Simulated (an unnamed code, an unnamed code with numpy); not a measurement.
## Electron–phonon renormalisation of the gap of CdS

Wanted: the zero-point renormalisation and temperature dependence of the gap of CdS. The cell was relaxed beforehand at this level; its volume lies 3.9 % under that of the starting entry.

Calculated with the unnamed code; DFT LDA, scalar-relativistic, plane waves, PAW; PAW set soft_1.

Report form: the programs' logs are mostly left out.

### Step 1. The structure

The structure is cubic, space group F-43m (No. 216). The conventional cell has a = 5.757 Å, b = 5.757 Å, c = 5.757 Å, α = 90.00°, β = 90.00°, γ = 90.00°. Nearest to Cd lie 4 S at 2.49 Å. Nearest to S lie 4 Cd at 2.49 Å. Farther neighbours and most contacts between anions are not listed.

### Step 2. Tighter thresholds

The runs that follow take small differences, which need a base closer to rest than an ordinary relaxation gives.

input.yaml reads:

```yaml
crystal:
  lattice:
    - [0.0, 2.8784341537, 2.8784341537]
    - [2.8784341537, 0.0, 2.8784341537]
    - [2.8784341537, 2.8784341537, 0.0]
  atoms:
    - { symbol: Cd, position: [0.0, 0.0, 0.0] }
    - { symbol: S, position: [0.75, 0.75, 0.75] }
kpoints:
  mp_grid: { grid: [8, 8, 8] }
hamiltonian:
  xc: lda
  pseudopotentials: { kind: paw, paw: { folder: soft_1 }, xc_functional: pbe }
scf:
  occupations: { method: fixed }
output:
  forces: true
  stress: true
  eigenvalues: true
relax:
  adjacent_minimum: "off"
  f_tol: 0.001
  max_steps: 60
  cell: { stress_tol: 0.01 }
```

Run with:

```sh
$ dft run input.yaml --threads 4 --pin off --max-ram 10240MiB --backend cpu --events-out ev --progress --plain --runs-dir out
```

The job ended after 1.6 s (4 threads of Arm Neoverse V1, shared host; peak memory 0.32 GiB).

Little changed from the start: no atom moved by 0.005 Å and no cell edge by 0.1 %.

Numbers from this step:

```
free energy                         : -8988.7018 eV
pressure                            : 0.002184 GPa
energy per atom                     : -4494.3509 eV
volume per atom                     : 23.85 Å³/atom
VBM k                               : 0, 0, 0
CBM k                               : 0, 0, 0
gap on the ground-state mesh        : 0.9467 eV
direct gap on the ground-state mesh : 0.9467 eV
```

### Step 3. Effective masses

The curvature is taken from levels at small steps around each extremum, in 13 directions and at two step lengths.

input.yaml, the sections that differ from step 2:

```yaml
scf:
  occupations: { method: gaussian, width: 0.01 }
  n_extra_bands: 8
output:
  eigenvalues: true
  eigenstates:
    kpoints:
      - [0.0, 0.0, 0.0]
      - [0.0, 0.003664936, 0.003664936]
      - [0.003664936, 0.0, 0.003664936]
      - [0.003664936, 0.003664936, 0.0]
      - [0.002591501, 0.002591501, 0.005183002]
      - [-0.002591501, 0.002591501, 0.0]
      - [0.002591501, 0.005183002, 0.002591501]
      - [-0.002591501, 0.0, 0.002591501]
      [... 98 more points cut here ...]
checkpoint:
  read: start.run
  write: ck
  compress: false
  write_wavefunctions: false
  write_every: 100000
# crystal, kpoints, hamiltonian: as in step 2
# relax: removed
```

Elapsed: 2.5 s, on 4 threads; peak memory 0.31 GiB; 8.9 s of CPU time.

This step gave:

```yaml
gap: 0.9468 eV
gap_on_the_ground_state_mesh: 0.9468 eV
direct_gap_on_the_ground_state_mesh: 0.9468 eV
least_direct_gap_at_the_extrema: 0.9468 eV
```

Principal masses from central differences at 0.008 and 0.03 1/Å; none where several bands meet, where no mass tensor could be fitted or where the gap at the point is too small for a parabola. Band extrema:

| band | point | k1 | k2 | k3 | valleys in the zone | degeneracy | E - E_VBM (eV) | direct gap there (eV) | m1 (m_e) | m2 (m_e) | m3 (m_e) | DOS mass of one valley (m_e) | conductivity mass (m_e) | non-parabolicity (1/eV) |
| --- | --- | --- | --- | --- | --- | --- | --- | --- | --- | --- | --- | --- | --- | --- |
| conduction | Γ | 0 | 0 | 0 | 1 | 1 | 0.9468 | 0.9468 | 0.105 | 0.105 | 0.105 | 0.105 | 0.105 | 1 |
| valence | Γ | 0 | 0 | 0 | 1 | 3 | 0 | 0.9468 | - | - | - | - | - | - |

Cartesian directions of the cell. Directional masses, by row:

| band | point | branch from the edge | offset from the edge (eV) | m along 100 (m_e) | m along 010 (m_e) | m along 001 (m_e) | m along 110 (m_e) | m along 101 (m_e) | m along 011 (m_e) | m along 111 (m_e) |
| --- | --- | --- | --- | --- | --- | --- | --- | --- | --- | --- |
| conduction | Γ | 1 | 0 | 0.105 | 0.105 | 0.105 | 0.105 | 0.105 | 0.105 | 0.105 |
| valence | Γ | 1 | 0 | 0.708 | 0.708 | 0.708 | 3.1 | 3.1 | 3.1 | 1.46 |
| valence | Γ | 2 | 0 | 0.708 | 0.708 | 0.708 | 0.707 | 0.707 | 0.707 | 1.46 |
| valence | Γ | 3 | 0 | 0.11 | 0.11 | 0.11 | 0.0983 | 0.0983 | 0.0983 | 0.0949 |

Band alignment, in eV, zero at the valence-band maximum:

|  | energy (eV) |
| --- | --- |
| conduction Γ | 0.95 |
| valence Γ | 0.00 |
| valence Γ | 0.00 |
| valence Γ | 0.00 |

The refined gap is 0.947 eV, within a few meV of the value on the ground-state mesh. The valence top is threefold here, which spin–orbit coupling would split.

### Step 4. Zone-centre phonons and dielectric response

Polar scattering is set by the two dielectric constants and the longitudinal optical modes, which linear response at the zone centre gives.

input.yaml, the sections that differ from step 3:

```yaml
scf:
  occupations: { method: fixed }
output:
  eigenvalues: true
phonons:
  method: dfpt
  dielectric: true
  rigid_motions: translations
# crystal, kpoints, hamiltonian: as in step 3
# checkpoint: removed
```

Run time: 18 s. Hardware: 4 threads; peak memory 0.61 GiB; 67 s of CPU time.

This step gave:

| Property | Result |
| --- | --- |
| Γ frequencies | 0, 0, 0, 243.9, 243.9, 243.9 cm⁻¹ (negative: imaginary), no LO-TO term |
| point group | -43m |
| gap on the ground-state mesh | 0.9467 eV |
| direct gap on the ground-state mesh | 0.9467 eV |

ε∞:

```
6.63 0.00 0.00
0.00 6.63 0.00
0.00 0.00 6.63
```

ε₀ (ions relaxed, fixed cell):

```
9.79 0.00 0.00
0.00 9.79 0.00
0.00 0.00 9.79
```

Born charge (rows field, columns displacement) (e), principal values of the symmetric part by kind of site:

| atom | atoms with these values | low | middle | high | mean |
| --- | --- | --- | --- | --- | --- |
| Cd1 | 1 | 2.13 | 2.13 | 2.13 | 2.13 |
| S2 | 1 | -2.13 | -2.13 | -2.13 | -2.13 |

In full for S2:

```
-2.13  0.00  0.00
 0.00 -2.13  0.00
 0.00  0.00 -2.13
```

Transverse modes. Lines of the infrared spectrum (strongest = 100):

| position (cm⁻¹) | label | IR intensity ((D/A)^2/amu), degenerate modes summed, relative |
| --- | --- | --- |
| 244 | T2 | 100 |

No LO-TO term; unit eigenvectors of the mass-weighted matrix. Modes at Γ, with each element's share of the kinetic energy:

| mode | frequency (cm⁻¹) | symmetry | Cd % | S % |
| --- | --- | --- | --- | --- |
| 1 | 0.0 | T2 | 78 | 22 |
| 2 | 0.0 | T2 | 78 | 22 |
| 3 | 0.0 | T2 | 78 | 22 |
| 4 | 243.9 | T2 | 22 | 78 |
| 5 | 243.9 | T2 | 22 | 78 |
| 6 | 243.9 | T2 | 22 | 78 |

Displacements in mode 6 (243.9 cm⁻¹), the largest set to 1:
```
Cd1  0.00 -0.29  0.00
S2   0.00  1.00  0.00
```

The ions raise the dielectric constant from 6.63 to 9.79, as means over the axes. At Γ itself the modes leave out the LO-TO term; with it the longitudinal polar modes lie above their transverse partners. The program warns that the force constants are not converged on this k-mesh, which bears on the modes and on the static constant.

### Step 5. Phonons

input.yaml, the sections that differ from step 4:

```yaml
kpoints:
  mp_grid: { grid: [9, 9, 9] }
phonons:
  method: dfpt
  qmesh: [3, 3, 3]
  temperatures: { t_max: 1000, t_step: 50 }
  qpath:
    path:
      - [[0.0, 0.0, 0.0], [-0.5, -0.5, 0.0], [-0.375, -0.375, 0.25]]
      - [[-0.375, 0.0, 0.375], [0.0, 0.0, 0.0], [0.0, 0.0, 0.5], [-0.5, -0.25, 0.25], [-0.5, -0.5, 0.0]]
    npoints: 10
# crystal, hamiltonian, scf, output: as in step 4
```

It took 79 s on 4 threads; peak memory 1.1 GiB; 5.1 min of CPU time.

This step gave:

| Property | Result |
| --- | --- |
| free energy | -8988.7021 eV |
| energy per atom | -4494.3510 eV |
| ε static absent | rigid_motions_undeclared |
| lowest on path | 0 cm⁻¹ |
| zero point energy | 0.06691 eV/cell |
| unstable on mesh | no |
| share imaginary | 0 |
| highest frequency | 308.5 cm⁻¹ |
| mean frequency | 179.9 cm⁻¹ |
| phonon gap | 150.3, 243.9 cm⁻¹, widest gap in the spectrum |
| Debye temperature moment2 | 388 K, from the second moment of the spectrum |
| log mean frequency | 139.1 cm⁻¹ |
| gap on the ground-state mesh | 0.9470 eV |
| direct gap on the ground-state mesh | 0.9470 eV |

LO-TO term included. The phonon branches at the labelled points (cm⁻¹):

| point | branch 1 | branch 2 | branch 3 | branch 4 | branch 5 | branch 6 |
| --- | --- | --- | --- | --- | --- | --- |
| Γ | 0 | 0 | 0 | 244 | 244 | 296 |
| halfway | 43 | 43 | 105 | 266 | 266 | 295 |
| X | 60 | 60 | 151 | 288 | 288 | 302 |
| halfway | 59 | 64 | 148 | 286 | 288 | 302 |
| U | 56 | 72 | 142 | 280 | 288 | 304 |
| jump to K | 56 | 72 | 142 | 280 | 288 | 304 |
| halfway | 29 | 62 | 107 | 257 | 269 | 298 |
| Γ | 0 | 0 | 0 | 244 | 244 | 296 |
| halfway | 30 | 30 | 102 | 254 | 254 | 300 |
| L | 46 | 46 | 137 | 264 | 264 | 309 |
| halfway | 51 | 68 | 136 | 272 | 278 | 306 |
| W | 66 | 67 | 142 | 285 | 288 | 302 |
| halfway | 63 | 64 | 146 | 286 | 288 | 302 |
| X | 60 | 60 | 151 | 288 | 288 | 302 |

Tetrahedra on 21 21 21, mean over bins of 5 cm⁻¹. Table of phonon density of states by wavenumber; read off at these points:

wavenumber (cm⁻¹), phonon density of states (1/cm⁻¹/cell) and a bar:
```
        2      0.000 
       18      0.004 #
       32      0.015 ####
       48      0.058 ################
       58      0.062 #################
       62      0.046 ############
       78      0.003 #
       88      0.003 #
      102      0.005 #
      118      0.010 ###
      132      0.039 ##########
      138      0.047 ############
      148      0.009 ##
      162      0.000 
      178      0.000 
      192      0.000 
      208      0.000 
      222      0.000 
      232      0.000 
      248      0.008 ##
      262      0.045 ############
      278      0.066 ##################
      282      0.069 ###################
      292      0.001 
      302      0.112 ##############################
      308      0.034 #########
```

The highest branch reaches 309 cm⁻¹ on this path, at L. No branch goes imaginary on this path.

### Step 6. Reference at rest

The undisplaced cell with the same mesh and settings, so that errors cancel in the differences.

System of this step: CdS. The cell holds 54 atoms: 27 Cd and 27 S. Cell: a = 12.212 Å, b = 12.212 Å, c = 12.212 Å, α = 60.0°, β = 60.0°, γ = 60.0°. It derives from CdS, repeated 3×3×3.

input.yaml reads:

```yaml
crystal:
  lattice:
    - [0.0, 8.6353024611, 8.6353024611]
    - [8.6353024611, 0.0, 8.6353024611]
    - [8.6353024611, 8.6353024611, 0.0]
  atoms:
    - { symbol: Cd, position: [0.0, 0.0, 0.0] }
    - { symbol: Cd, position: [0.3333333333, 0.0, 0.0] }
    - { symbol: Cd, position: [0.6666666667, 0.0, 0.0] }
    - { symbol: Cd, position: [0.0, 0.3333333333, 0.0] }
    - { symbol: Cd, position: [0.3333333333, 0.3333333333, 0.0] }
    - { symbol: Cd, position: [0.6666666667, 0.3333333333, 0.0] }
    - { symbol: Cd, position: [0.0, 0.6666666667, 0.0] }
    - { symbol: Cd, position: [0.3333333333, 0.6666666667, 0.0] }
[... 42 atom lines left out ...]
    - { symbol: S, position: [0.9166666667, 0.5833333333, 0.9166666667] }
    - { symbol: S, position: [0.25, 0.9166666667, 0.9166666667] }
    - { symbol: S, position: [0.5833333333, 0.9166666667, 0.9166666667] }
    - { symbol: S, position: [0.9166666667, 0.9166666667, 0.9166666667] }
kpoints:
  mp_grid: { grid: [2, 2, 2] }
hamiltonian:
  xc: lda
  pseudopotentials: { kind: paw, paw: { folder: soft_1 }, xc_functional: pbe }
scf:
  occupations: { method: gaussian, width: 0.01 }
  n_extra_bands: 13
output:
  stress: true
  eigenvalues: true
  eigenstates: { kpoints: [[0.0, 0.0, 0.0], [0.0, 0.0, 0.0]] }
```

Elapsed: 1.8 min, on 4 threads; peak memory 5.7 GiB; 7.1 min of CPU time.

Numbers from this step:

```
free energy     : -242694.8685 eV
pressure        : 0.01250 GPa
energy per atom : -4494.3494 eV
```

From the run's Fermi level; bands 1 to 351 are filled. Levels at the listed points:

| k1 | k2 | k3 | band 349 (eV) | band 350 (eV) | band 351 (eV) | band 352 (eV) | band 353 (eV) | band 354 (eV) |
| --- | --- | --- | --- | --- | --- | --- | --- | --- |
| 0 | 0 | 0 | -0.4726 | -0.4726 | -0.4726 | 0.4724 | 2.322 | 2.322 |
| 0 | 0 | 0 | -0.4726 | -0.4726 | -0.4726 | 0.4724 | 2.322 | 2.322 |

The run ends at a pressure of 0.01 GPa.

### Step 7. Thermal line, sign 1

All modes are displaced at once by their r.m.s. amplitudes at 0 K with random signs.

input.yaml reads:

```yaml
crystal:
  lattice:
    - [0.0, 8.6353024611, 8.6353024611]
    - [8.6353024611, 0.0, 8.6353024611]
    - [8.6353024611, 8.6353024611, 0.0]
  atoms:
    - { symbol: Cd, position: [-0.001819645, 0.0048809415, 0.0025760762] }
    - { symbol: Cd, position: [0.3300276232, 0.001982016, 0.0005794891] }
    - { symbol: Cd, position: [0.6682120033, -0.0009027649, -0.0089565279] }
    - { symbol: Cd, position: [-0.0028330336, 0.3274109521, 0.0050313766] }
    - { symbol: Cd, position: [0.3269303485, 0.3393766072, -0.0014263621] }
    - { symbol: Cd, position: [0.6713605619, 0.3234986138, -0.0006652372] }
    - { symbol: Cd, position: [-0.0077654977, 0.6687224526, 0.0033127265] }
    - { symbol: Cd, position: [0.333037674, 0.6718151084, -0.0008831154] }
[... 42 atom lines left out ...]
    - { symbol: S, position: [0.9051062248, 0.5854026438, 0.9210960523] }
    - { symbol: S, position: [0.2584383258, 0.9125296694, 0.9183829166] }
    - { symbol: S, position: [0.5814065512, 0.9160231887, 0.9136040959] }
    - { symbol: S, position: [0.9210096813, 0.9204158665, 0.9134901466] }
kpoints:
  mp_grid: { grid: [2, 2, 2] }
hamiltonian:
  xc: lda
  pseudopotentials: { kind: paw, paw: { folder: soft_1 }, xc_functional: pbe }
scf:
  occupations: { method: gaussian, width: 0.01 }
  n_extra_bands: 13
output:
  forces: true
  stress: true
  eigenvalues: true
  eigenstates: { kpoints: [[0.0, 0.0, 0.0], [0.0, 0.0, 0.0]] }
```

Elapsed: 3.9 min, on 4 threads; peak memory 8.3 GiB; 15 min of CPU time.

This step gave:

| Quantity | Value |
| --- | --- |
| free energy | -242693.9864 eV |
| pressure | 0.1932 GPa |
| energy per atom | -4494.3331 eV |

From the run's Fermi level; bands 1 to 351 are filled. Levels at the listed points:

| k1 | k2 | k3 | band 349 (eV) | band 350 (eV) | band 351 (eV) | band 352 (eV) | band 353 (eV) | band 354 (eV) |
| --- | --- | --- | --- | --- | --- | --- | --- | --- |
| 0 | 0 | 0 | -0.4712 | -0.4664 | -0.4616 | 0.4616 | 2.211 | 2.244 |
| 0 | 0 | 0 | -0.4712 | -0.4664 | -0.4616 | 0.4616 | 2.211 | 2.244 |

Force (size) by element, in eV/Å:

| element | atoms | mean | spread (r.m.s.) | least | largest |
| --- | --- | --- | --- | --- | --- |
| Cd | 27 | 0.46 | 0.14 | 0.14 | 0.88 |
| S | 27 | 0.61 | 0.22 | 0.22 | 1.15 |

The atoms with the largest values:

| atom | x, y, z (Å) | force (eV/Å) |
| --- | --- | --- |
| S35 | 10.11, 7.13, 13.17 | -0.32, -0.15, -1.09 |
| S32 | 7.17, 7.16, 10.04 | 0.80, 0.49, 0.21 |
| S52 | 15.81, 10.16, 10.11 | 0.36, -0.87, -0.09 |
| Cd12 | 2.87, 8.62, 5.78 | 0.39, 0.63, 0.47 |
| S34 | 10.11, 4.38, 9.97 | -0.29, -0.41, 0.70 |
| S39 | 7.14, 12.99, 10.03 | 0.46, -0.39, 0.60 |
| S36 | 10.04, 10.15, 15.94 | 0.43, -0.38, -0.51 |
| S47 | 10.10, 12.83, 7.14 | -0.18, 0.66, 0.21 |

The run ends at a pressure of 0.19 GPa, with forces up to 1.1 eV/Å.

### Step 8. Displaced supercell, sign -1

The mirror configuration, which cancels the odd orders.

input.yaml reads:

```yaml
crystal:
  lattice:
    - [0.0, 8.6353024611, 8.6353024611]
    - [8.6353024611, 0.0, 8.6353024611]
    - [8.6353024611, 8.6353024611, 0.0]
  atoms:
    - { symbol: Cd, position: [0.001819645, -0.0048809415, -0.0025760762] }
    - { symbol: Cd, position: [0.3366390435, -0.001982016, -0.0005794891] }
    - { symbol: Cd, position: [0.66512133, 0.0009027649, 0.0089565279] }
    - { symbol: Cd, position: [0.0028330336, 0.3392557146, -0.0050313766] }
    - { symbol: Cd, position: [0.3397363182, 0.3272900594, 0.0014263621] }
    - { symbol: Cd, position: [0.6619727714, 0.3431680529, 0.0006652372] }
    - { symbol: Cd, position: [0.0077654977, 0.6646108807, -0.0033127265] }
    - { symbol: Cd, position: [0.3336289927, 0.661518225, 0.0008831154] }
[... 42 atom lines left out ...]
    - { symbol: S, position: [0.9282271086, 0.5812640229, 0.9122372811] }
    - { symbol: S, position: [0.2415616742, 0.9208036639, 0.9149504167] }
    - { symbol: S, position: [0.5852601154, 0.9173101447, 0.9197292374] }
    - { symbol: S, position: [0.912323652, 0.9129174669, 0.9198431867] }
kpoints:
  mp_grid: { grid: [2, 2, 2] }
hamiltonian:
  xc: lda
  pseudopotentials: { kind: paw, paw: { folder: soft_1 }, xc_functional: pbe }
scf:
  occupations: { method: gaussian, width: 0.01 }
  n_extra_bands: 13
output:
  forces: true
  stress: true
  eigenvalues: true
  eigenstates: { kpoints: [[0.0, 0.0, 0.0], [0.0, 0.0, 0.0]] }
```

Wall time 4.1 min (4 threads); peak memory 8.3 GiB; 16 min of CPU time.

Numbers from this step:

* free energy: -242693.9535 eV
* pressure: 0.2027 GPa
* energy per atom: -4494.3325 eV

From the run's Fermi level; bands 1 to 351 are filled. Levels at the listed points:

| k1 | k2 | k3 | band 349 (eV) | band 350 (eV) | band 351 (eV) | band 352 (eV) | band 353 (eV) | band 354 (eV) |
| --- | --- | --- | --- | --- | --- | --- | --- | --- |
| 0 | 0 | 0 | -0.4726 | -0.4676 | -0.462 | 0.462 | 2.232 | 2.247 |
| 0 | 0 | 0 | -0.4726 | -0.4676 | -0.462 | 0.462 | 2.232 | 2.247 |

The run ends at a pressure of 0.20 GPa, with forces up to 1.1 eV/Å.

### Step 9. The gap's renormalisation

Each thermal configuration displaces all atoms of the supercell along all modes at once, with r.m.s. amplitudes and random signs, and is paired with its mirror image. A pair's edges are averaged and taken against the cell at rest. The pairs give the spread. Only the first pair of displaced runs is shown.

This step: DFT LDA, scalar-relativistic, plane waves, PAW; PAW set soft_1 (unnamed code with numpy post-processing).

This step gave:

```yaml
gap_at_rest: 0.945 eV
modes_left_out: 0
atoms: 54
zero_point_renormalisation: -13 meV
froehlich_term_left_out: -38.7 meV at 0 K: isotropic Froehlich term of the waves longer than the supercell, not in the shifts above
```

Fixed cell; edges from the mean electrostatic potential; means over the degenerate sets; no Froehlich term for waves longer than the supercell. Renormalisation, by row:

| T (K) | pairs of lines | gap shift (meV) | standard error (meV) | valence edge (meV) | conduction edge (meV) | potential energy (meV/atom) | harmonic value (meV/atom) | pressure change (GPa) |
| --- | --- | --- | --- | --- | --- | --- | --- | --- |
| 0 | 4 | -13 | 1.6 | 6.2 | -6.7 | 16.68 | 16.64 | 0.21 |
| 300 | 4 | -29.9 | 5.4 | -0.9 | -30.8 | 41.08 | 41.21 | 0.11 |
| 600 | 3 | -69.8 | 7.8 | 1 | -68.7 | 77.23 | 77.73 | 0.08 |

Electron-phonon part at fixed cell. Gap against temperature:

| temperature (K) | gap (eV) |
| --- | --- |
| 0 | 0.932 |
| 300 | 0.915 |
| 600 | 0.875 |

### Step 10. Another volume, V/V0 0.985

A slightly different volume, for the modes' and the gap's change with it.

This step: DFT LDA, scalar-relativistic, plane waves, PAW; PAW set soft_1 (unnamed code).

System of this step: CdS. The structure is cubic, space group F-43m (No. 216). The conventional cell has a = 5.728 Å, b = 5.728 Å, c = 5.728 Å, α = 90.00°, β = 90.00°, γ = 90.00°. Cd has 4 S at 2.48 Å nearest. Nearest to S lie 4 Cd at 2.48 Å. Farther neighbours and most contacts between anions are not listed.

input.yaml reads:

```yaml
crystal:
  lattice:
    - [0.0, 2.8639694163, 2.8639694163]
    - [2.8639694163, 0.0, 2.8639694163]
    - [2.8639694163, 2.8639694163, 0.0]
  atoms:
    - { symbol: Cd, position: [0.0, 0.0, 0.0] }
    - { symbol: S, position: [0.75, 0.75, 0.75] }
kpoints:
  mp_grid: { grid: [9, 9, 9] }
hamiltonian:
  xc: lda
  pseudopotentials: { kind: paw, paw: { folder: soft_1 }, xc_functional: pbe }
scf:
  occupations: { method: fixed }
output:
  forces: true
  stress: true
  eigenvalues: true
```

Elapsed: 0.92 s, on 4 threads; peak memory 0.31 GiB; 3 s of CPU time.

Numbers from this step:

| Property | Result |
| --- | --- |
| free energy | -8988.6997 eV |
| pressure | 1.066 GPa |
| energy per atom | -4494.3499 eV |
| volume per atom | 23.49 Å³/atom |
| gap on the ground-state mesh | 0.9780 eV |
| direct gap on the ground-state mesh | 0.9780 eV |

At this level the gap is 0.98 eV on the k-mesh of the self-consistent run, which can miss the band edges.

(Continued in part 2 of 2.)

[Launcher and loader lines and one remark on files are left out of these logs.]

[Logs are printed without paths, hosts, clocks, repeated set-up lines and the standing remarks that a program may print on its own settings, such as how far it seeks lower states.]

[Hosts, paths, dates, database ids (printed as entryN), source tags and the programs' standing remarks are cut or masked in the printed files.]
